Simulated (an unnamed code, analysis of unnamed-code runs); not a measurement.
# A hop of F in SrBrF (P4/nmm), charge +1, part 3 of 3

Aim: the barrier of one jump in SrBrF (P4/nmm) at charge +1: V_F hop (3.0 Å). The model is a cell of 48 host atoms with 1 F taken out; F is the atom that moves.

unnamed code; plane-wave PAW DFT, PBEsol; nudged elastic band between two relaxed defect structures at fixed charge in a uniform background.

So far: Set-up; Relaxation of the start point, charge +1; Relaxation of the end point, charge +1; Nudged elastic band, charge +1.

## Step 4: Nudged elastic band, charge +1 (continued)

The path, image by image:

| image | path (Å) | energy (eV) | F35: x, y, z (Å) |
| --- | --- | --- | --- |
| 0 | 0.000 | 0.0000 | 6.214, 2.146, 7.292 |
| 1 | 0.518 | 0.1456 | 5.919, 2.441, 7.292 |
| 2 | 1.036 | 0.4339 | 5.576, 2.784, 7.292 |
| 3 | 1.554 | 0.5646 | 5.222, 3.138, 7.292 |
| 4 | 2.072 | 0.4337 | 4.867, 3.493, 7.292 |
| 5 | 2.590 | 0.1451 | 4.525, 3.836, 7.292 |
| 6 | 3.109 | -0.0001 | 4.229, 4.131, 7.292 |

This step gave:

| Item | Value |
| --- | --- |
| free energy | -111773.2176 eV |
| barrier forward | 0.5645 eV |
| barrier backward | 0.5646 eV |
| end less start | -9.64e-5 eV |
| hop length | 2.806 Å |

Track of the atom that was set to move:

| image | x (Å) | y (Å) | z (Å) | nearest neighbour | distance (Å) |
| --- | --- | --- | --- | --- | --- |
| 0 | 6.214 | 2.146 | 7.292 | Sr | 2.523 |
| 1 | 5.919 | 2.441 | 7.292 | Sr | 2.412 |
| 2 | 5.576 | 2.784 | 7.292 | Sr | 2.314 |
| 3 | 5.222 | 3.138 | 7.292 | Sr | 2.283 |
| 4 | 4.867 | 3.493 | 7.292 | Sr | 2.314 |
| 5 | 4.525 | 3.836 | 7.292 | Sr | 2.412 |
| 6 | 4.229 | 4.131 | 7.292 | Sr | 2.523 |

The band met its tolerance of 0.05 eV/Å after 19 iterations, with image 3 on top (the start counts as 0). F35, which moves farthest between the ends, has 4 Sr at 2.52 Å nearest at the start and 2 Sr at 2.28 Å at the top.

## Step 5: Single point at the start point, PBEsol, denser k-mesh

Three single points on a mesh of more k-points (start, top, end) test the sampling. The start is shown; top and end are run alike.

This step: plane-wave PAW DFT, PBEsol; single point of a defect supercell on a structure of the PBEsol path.

qp1.start.mesh/input.yaml reads:

```yaml
crystal:
  lattice:
    - [8.35173479, 0.0, 0.0]
    - [0.0, 8.35173479, 0.0]
    - [0.0, 0.0, 14.59551862]
  atoms:
    - { symbol: Sr, position: [0.00041197, 0.25285674, 0.40815719] }
    - { symbol: Sr, position: [0.24970675, 0.00052926, 0.09242043] }
[... 8 atom lines left out ...]
    - { symbol: F, position: [0.25677449, 0.2569408, 0.49958927] }
[... 8 atom lines left out ...]
    - { symbol: Sr, position: [0.23418462, 0.50058052, 0.602561] }
[... 3 atom lines left out ...]
    - { symbol: F, position: [0.00039627, 0.50057478, 0.50229434] }
    - { symbol: Sr, position: [0.50043199, 0.23435038, 0.39659025] }
[... 6 atom lines left out ...]
    - { symbol: Sr, position: [0.74813998, 0.00058572, 0.59099916] }
[... 1 atom line left out ...]
    - { symbol: Br, position: [0.5004161, 0.26553948, 0.66707564] }
    - { symbol: F, position: [0.74402496, 0.25697151, 0.49958121] }
    - { symbol: F, position: [0.50042902, 0.00057404, 0.49688089] }
[... 2 atom lines left out ...]
    - { symbol: Br, position: [0.73547709, 0.50057509, 0.33207778] }
[... 4 atom lines left out ...]
    - { symbol: Sr, position: [0.76663304, 0.50057634, 0.60258176] }
[... 2 atom lines left out ...]
    - { symbol: F, position: [0.74402844, 0.74418239, 0.49958804] }
total_charge: 1
basis:
  ecutwfc: 420
  xc_grid: 2
hamiltonian:
  xc: pbesol
kpoints:
  mp_grid: { grid: [2, 2, 2], shift: [0.5, 0.5, 0.5] }
scf:
  occupations: { method: fixed }
  max_iter: 120
output:
  forces: true
  eigenvalues: true
checkpoint:
  write: "../qp1.start.mesh.run"
  compress: false
  write_wavefunctions: false
  write_every: 100000
```

Run with:

```bash
$ dft run input.yaml --threads 4 --pin off --max-ram 7536MiB --backend cpu --events-out ev --progress --plain --runs-dir out
```

Numbers of over 12 decimals in the logs are rounded to 6 here.

Output:

```text
[...]
Crystal: 47 atoms, lattice volume = 1018.059 Å³
Basis set: ecut = 420 eV, 19881 PW (Γ), exchange–correlation on 120×120×200 points (8 copies of the dense FFT grid, shifted against one another)
Bands: 235, of which v1, the nominal top of the filled ones, is band 188 counted from 1 (187 counted from 0)
Symmetry: 1 space group operations
[...]
k-points: 4 of 8 (time reversal used)
[...]
SCF iter   1: F=—  HF=-111775.088728 eV  |F-HF|=—  |Δ(HF+E_count)|=         —  Δρ=4.48e-3  dr2=3.12e-1  ethr=1.77e-3  ⟨swp⟩=7.5  Hψ=4132  notcnv=0  defer=178
[...]
SCF iter   3: F=—  HF=-111774.996093 eV  |F-HF|=—  |Δ(HF+E_count)|=   1.15e-2  Δρ=1.12e-3  dr2=1.27e-2  ethr=1.43e-5  ⟨swp⟩=4.0  Hψ=1448  notcnv=0  defer=112
[...]
E sigma→0 (E₀):  -111774.992598 eV
Fermi energy:    5.026142 eV
[...]
--- Forces (eV/Å), atoms counted from 1 ---
  atom   1  Sr     0.00005677     0.00691871     0.02549515
  atom   2  Sr    -0.00515955     0.00021779    -0.04077903
  [... 8 atoms left out ...]
  atom  11  F      0.00374697     0.00339498    -0.00062955
  [... 12 atoms left out ...]
  atom  24  F      0.00021763     0.00001729     0.01577342
  atom  25  Sr    -0.00019316    -0.00800803     0.05850578
  [... 6 atoms left out ...]
  atom  32  Sr    -0.00702999    -0.00024314    -0.02377418
  [... 1 atom left out ...]
  atom  34  Br     0.00001805    -0.04667407     0.01360305
  atom  35  F     -0.00320459     0.00313387    -0.00048191
  atom  36  F     -0.00013528     0.00007221    -0.01695374
  [... 2 atoms left out ...]
  atom  39  Br     0.04652265    -0.00005857    -0.01379917
  [... 4 atoms left out ...]
  atom  44  Sr     0.00799541     0.00000782    -0.05730582
  [... 2 atoms left out ...]
  atom  47  F     -0.00338071    -0.00315881    -0.00042867
  max |Σ_I F_I| component: 1.04e-5 eV/Å
--- Band table (eV) ---
[...]
[... further k-points left out ...]
[key lines of the parts left out:]
SCF converged after 9 iterations
Free energy (F): -111774.992598 eV
```

Wall time 24 s (4 threads of Intel Xeon 6975P-C (Granite Rapids), shared host); peak memory 4 GiB; 89 s of CPU time.

Read from the output:

```
free energy : -111774.9926 eV
```

## Step 6: Barrier from single points, PBEsol, denser k-mesh

Analysis of the runs above: barrier from PBEsol single points on the PBEsol path.

It gives:

| Quantity | Value |
| --- | --- |
| barrier forward | 0.5716 eV |
| barrier backward | 0.5719 eV |
| end less start | -3.20e-4 eV |

This gives 0.572 eV against the band's 0.565 eV (backward 0.572 against 0.565 eV), so the sampling was enough for this path.

## Step 7: Outcome

```yaml
barrier_forward: 0.56 eV
barrier_backward: 0.56 eV
end_less_start: 0.00 eV
hop_length: 2.81 Å
band_iterations_as_the_log_counts_them: 19
barrier_from_single_points_pbesol_denser_k_mesh: 0.57 eV
```

In words: The top of the band lies 0.56 eV above the start and 0.56 eV above the end, which are alike in energy and neighbours. With an assumed prefactor of 1e13 per second it gives one hop a second along this one path at about 220 K; whether such hops link up through the crystal wasn't checked. At the top F35 stands 2.28 Å from its nearest Sr, 0.24 Å closer than at the start. The order of the top as a saddle was not checked for all atoms, so a bent path could be lower. No image-charge correction is applied; it largely cancels along a path if the charge stays localised alike. What this leaves open: periodic copies of the defect are only 8.4 Å apart.

[Logs are printed without paths, hosts, clocks, repeated set-up lines and the standing remarks that a program may print on its own settings, such as how far it seeks lower states.]

[Hosts, paths, dates, database ids (printed as entryN), source tags and the programs' standing remarks are cut or masked in the printed files.]
